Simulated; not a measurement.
# BiSI (Pnma): the dielectric response by several routes, part 2 of 2

Wanted: ε∞ of BiSI (Pnma) from perturbation theory, a sum over states and the RPA step of G0W0, with cost.

Linear response on LDA, plane waves, PAW. Known limits of the many-body steps: not at the basis limit; no spin-orbit coupling; coarse k mesh.

So far. Step 2 (Response to a homogeneous field): One over ε∞ averages 0.10, well under the quarter of exact exchange in PBE0, which by this rule of thumb may open the gap too far. Step 3 (Independent-particle spectrum): The sum gives ε∞ = 11.00, 14.03 and 12.48 without local fields.

The database entry behind the starting cell differs from later determinations by our own check (about 0.6 % short), so it need not match the best structure at ambient conditions.

### 3. Independent-particle spectrum (continued)

Level of this step: independent-particle optics on LDA, plane waves, PAW.

Independent particles, no local fields, Gaussian width 0.2 eV. The ε₂ by photon energy; read off at these points:

```csv
photon energy (eV),xx,yy,zz
1.0,0,0,0
2.0,2.82,5.60,5.96
3.0,15.1,28.0,22.4
3.2,18.4,25.4,23.8
3.3,19.1,25.4,23.6
4.0,15.6,15.7,13.8
5.0,9.57,6.11,7.05
6.0,3.39,2.59,2.51
7.0,5.74,3.49,4.21
8.0,4.70,3.99,4.76
9.0,4.09,4.17,4.75
10.0,3.40,2.30,2.84
11.0,2.09,1.83,2.21
12.0,1.44,1.32,1.40
13.0,0.973,0.968,0.997
14.0,0.816,0.881,0.788
15.0,0.620,0.585,0.710
16.0,0.510,0.550,0.548
17.0,0.389,0.392,0.387
18.0,0.282,0.307,0.294
19.0,0.221,0.236,0.233
20.0,0.184,0.188,0.212
21.0,0.156,0.148,0.165
22.0,0.136,0.128,0.134
23.0,0.113,0.114,0.117
24.0,0.122,0.112,0.122
25.0,0.414,0.344,0.411
```

Independent particles, no local fields, Gaussian width 0.2 eV. The loss function by photon energy; read off at these points:

```csv
photon energy (eV),xx,yy,zz
1.0,0,0,0
2.0,0.00909,0.00724,0.0142
3.0,0.0328,0.0328,0.0325
4.0,0.0639,0.0552,0.0688
5.0,0.0916,0.0801,0.101
6.0,0.254,0.259,0.271
7.0,0.173,0.274,0.188
8.0,0.213,0.241,0.210
9.0,0.233,0.223,0.198
10.0,0.223,0.271,0.275
11.0,0.318,0.387,0.298
12.0,0.375,0.472,0.396
13.0,0.557,0.668,0.630
14.0,0.871,0.832,0.859
15.0,1.13,1.22,1.08
16.0,1.58,1.72,1.59
17.0,2.42,2.47,2.51
18.0,3.33,3.04,3.21
18.2,3.26,3.03,3.23
19.0,2.50,2.47,2.20
20.0,1.38,1.42,1.50
21.0,0.792,0.769,0.845
22.0,0.483,0.467,0.497
23.0,0.296,0.299,0.302
24.0,0.197,0.193,0.200
25.0,0.624,0.521,0.594
```

### 4. RPA screening from the G0W0 run

Now the one-shot GW correction: screening in the RPA, then the self-energy of the levels asked for.

This step: G0W0 on LDA, plane waves, PAW.

File input.yaml:

```yaml
crystal:
  lattice:
    - [8.46, 0.0, 0.0]
    - [0.0, 4.14, 0.0]
    - [0.0, 0.0, 10.15]
  atoms:
    - { symbol: Bi, position: [0.1320060438, 0.25, 0.8749176334] }
    - { symbol: Bi, position: [0.8679939562, 0.75, 0.1250823666] }
    - { symbol: Bi, position: [0.6320060438, 0.25, 0.6250823666] }
    - { symbol: Bi, position: [0.3679939562, 0.75, 0.3749176334] }
    - { symbol: S, position: [0.8388815595, 0.25, 0.9515667406] }
    - { symbol: S, position: [0.1611184405, 0.75, 0.0484332594] }
    - { symbol: S, position: [0.3388815595, 0.25, 0.5484332594] }
    - { symbol: S, position: [0.6611184405, 0.75, 0.4515667406] }
    - { symbol: I, position: [0.5138404641, 0.25, 0.16973539] }
    - { symbol: I, position: [0.4861595359, 0.75, 0.83026461] }
    - { symbol: I, position: [1.0138404641, 0.25, 0.33026461] }
    - { symbol: I, position: [-0.0138404641, 0.75, 0.66973539] }
kpoints:
  mp_grid: { grid: [2, 4, 2] }
hamiltonian:
  xc: lda
scf:
  occupations: { method: fixed }
gw:
  n_empty_bands: 1061
  ecut_chi: 120.0
  qp_bands: [v4, c4]
  qp_kpoints: band_edges
  screening: { model: contour_deformation }
```

Command:

```
dft run input.yaml --threads 3 --pin off --max-ram 92160MiB --backend cuda --events-out ev --progress --plain --runs-dir out --devices 1 --max-vram 13GiB
```

Numbers of over 12 decimals in the logs are rounded to 6 here.

Output:

```text
GPUs: using 1 of 1 available (devices: 1).
[...]
GPU FFT provider: cuFFT
GPU libraries: cuBLAS 13.8.2, cuFFT 12.4.0, cuSOLVER 12.3.4
Crystal: 12 atoms, lattice volume = 355.498 Å³
Basis set: ecut = 420 eV, 6893 PW (Γ)
Bands: 92, of which v1, the nominal top of the filled ones, is band 76 counted from 1 (75 counted from 0)
Symmetry: 8 space group operations
[...]
k-points: 12 of 16
[...]
0    80      9.7994   -10.3140    -3.6329   -14.3334  0.7628    10.1886    10.1859  root
[...]
11    77      9.9025    -9.8528    -3.6781   -13.9352  0.7653    10.3097    10.3069  root
    11    78      9.9025    -9.8528    -3.6781   -13.9352  0.7653    10.3097    10.3069  root
    11    79      9.9025    -9.8528    -3.6781   -13.9352  0.7653    10.3097    10.3069  root
    11    80      9.9025    -9.8528    -3.6781   -13.9352  0.7653    10.3097    10.3069  root
[key lines of the parts left out:]
SCF converged after 7 iterations
Free energy (F): -81249.991143 eV
Fermi energy:    7.221042 eV
```

The job ended after 2.2 min (1 × NVIDIA H100 80GB HBM3 (shared by 6 runs) with 3 threads of AMD EPYC 7R13 (Zen 3), shared host; peak memory 5 GiB).

Numbers from this step:

```yaml
bands_summed: 1137
rpa_eps_infinity_on_this_mesh_eigenvalues: 8.147, 10.67, 13.06
plane_waves_in_the_screening_matrix: 1063
g0w0_gap_on_the_mesh: 2.475 eV
k_of_the_valence_top: 0, 0, -0.5
k_of_the_conduction_bottom: -0.5, 0, -0.5
starting_gap_on_the_mesh: 1.706 eV
least_direct_g0w0_gap_on_the_computed_points: 2.498 eV
```

The gap on the mesh goes from 1.71 eV to 2.48 eV, a correction of +0.77 eV. Between the two edge states, bare exchange in place of the xc potential would open the gap by 5.89 eV, and correlation takes back 5.12 eV.

Mean over the mesh in bins of 0.25 1/Å. The static inverse dielectric function, diagonal by length of q+G:

```csv
length of q+G (Å⁻¹),"static inverse dielectric function, diagonal"
0.34,0.145
0.54,0.182
0.79,0.260
1.01,0.328
1.26,0.409
1.51,0.486
1.73,0.551
1.99,0.620
2.25,0.680
2.49,0.726
2.75,0.767
3.01,0.803
3.25,0.833
3.50,0.861
3.75,0.885
4.00,0.906
4.26,0.925
4.51,0.939
4.76,0.951
5.00,0.961
5.25,0.969
5.49,0.975
```

### 5. The values together

Times are wall times on 1 × NVIDIA H100 80GB HBM3 (shared by 6 runs) with 3 threads of AMD EPYC 7R13 (Zen 3), shared host, good to a factor of about two.

```csv
method,mesh,"ε∞, low",middle,high,mean,time
perturbation theory (local fields and xc kernel),4×6×2 (response on 672 points),8.77,10.33,12.98,10.69,2 min
sum over states (no local fields),4×6×2,11.00,12.48,14.03,12.50,2.4 min
"RPA with local fields, on the GW mesh",2×4×2,8.15,10.67,13.06,10.62,2.2 min
```

### 6. Outcome

- perturbation theory (local fields and xc kernel): 8.77, 10.33, 12.98
- sum over states (no local fields): 11.00, 12.48, 14.03
- RPA with local fields, on the GW mesh: 8.15, 10.67, 13.06

What this shows: Mean Born effective charge: Bi1 4.47, S5 -2.29, I9 -2.17 e. Distinct peaks of the ε₂ (xx) stand at 3.3 and 7.0 eV; the one at 3.3 eV is strongest. The loss function (xx) has its highest peak at 18 eV. The sum without local fields gives 12.50 in the mean against 10.69 by perturbation theory; local fields lower ε∞ and the xc kernel gives part of it back, though the sum also carries the error of its own mesh. The RPA values on the 2×4×2 mesh average 0.99 times those of perturbation theory (means 10.62 and 10.69, which can hide unlike anisotropies). Without the xc kernel RPA should lie a little lower, and the mean does, by little. Ions are clamped, so the lattice part of the static constant is not in these numbers.

[Paths, hosts, dates, memory and timing lines, banners, echoed tables and standing remarks are left out of the program output.]

[Logs are printed without paths, hosts, clocks, repeated set-up lines and the standing remarks that a program may print on its own settings, such as how far it seeks lower states.]

[Runs of the session that timed out or met a known fault of the program may be left out.]

[Cells called generated may have been cut or substituted from an entry of the Crystallography Open Database or the Materials Project.]

[Hosts, paths, dates, database ids (printed as entryN), source tags and the programs' standing remarks are cut or masked in the printed files.]
